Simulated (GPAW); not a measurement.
Planning a run of GPAW 26.7.0 on WS2 (Tungstenite). The input:

```python
import json
import numpy as np
from gpaw.mpi import world
from gpaw.response.g0w0 import G0W0

gw = G0W0('full.gpw',
    filename='gw',
    kpts=[0, 4, 8],
    bands=(24, 28),
    ecut=100,
    nbands=248,
    integrate_gamma='WS',
    ppa=True)
gw.calculate()
res = {mode: {k: v for k, v in r.items() if k != 'sigma_eskwn'}
       for mode, r in gw.all_results.items()}

if world.rank == 0:
    with open('result.json', 'w') as f:
        json.dump(res, f, default=lambda x: x.tolist())
```

The database entry behind the starting cell differs from later determinations by our own check (an axis about 1.4 % long against later determinations), so it need not match the best structure at ambient conditions.

```sh
mpirun -n 4 gpaw python run.py
```

The stored states that it reads are on a 6×6×2 mesh. Symmetry: P6_3/mmc, No. 194, hexagonal system. The conventional cell has a = 3.180 Å, b = 3.180 Å, c = 12.500 Å, α = 90.00°, β = 90.00°, γ = 120.00°. Nearest to W lie 6 S at 2.41 Å. S has 3 W at 2.41 Å nearest. Farther neighbours and most contacts between anions are not listed.

How long will it take on 4 MPI ranks of Arm Neoverse V1, shared host, and how much memory?

It took 5.2 min; on shared hardware allow 2.6 min to 10 min. Peak host memory was 1.8 GiB.

The screening grows as filled bands × empty bands × pairs of k points, times the square of the screening basis for the matrix.

[Paths, hosts, dates, memory and timing lines, banners, echoed tables and standing remarks are left out of the program output.]

[Logs are printed without paths, hosts, clocks, repeated set-up lines and the standing remarks that a program may print on its own settings, such as how far it seeks lower states.]

[Runs of the session that timed out or met a known fault of the program may be left out.]

[Hosts, paths, dates, database ids (printed as entryN), source tags and the programs' standing remarks are cut or masked in the printed files.]
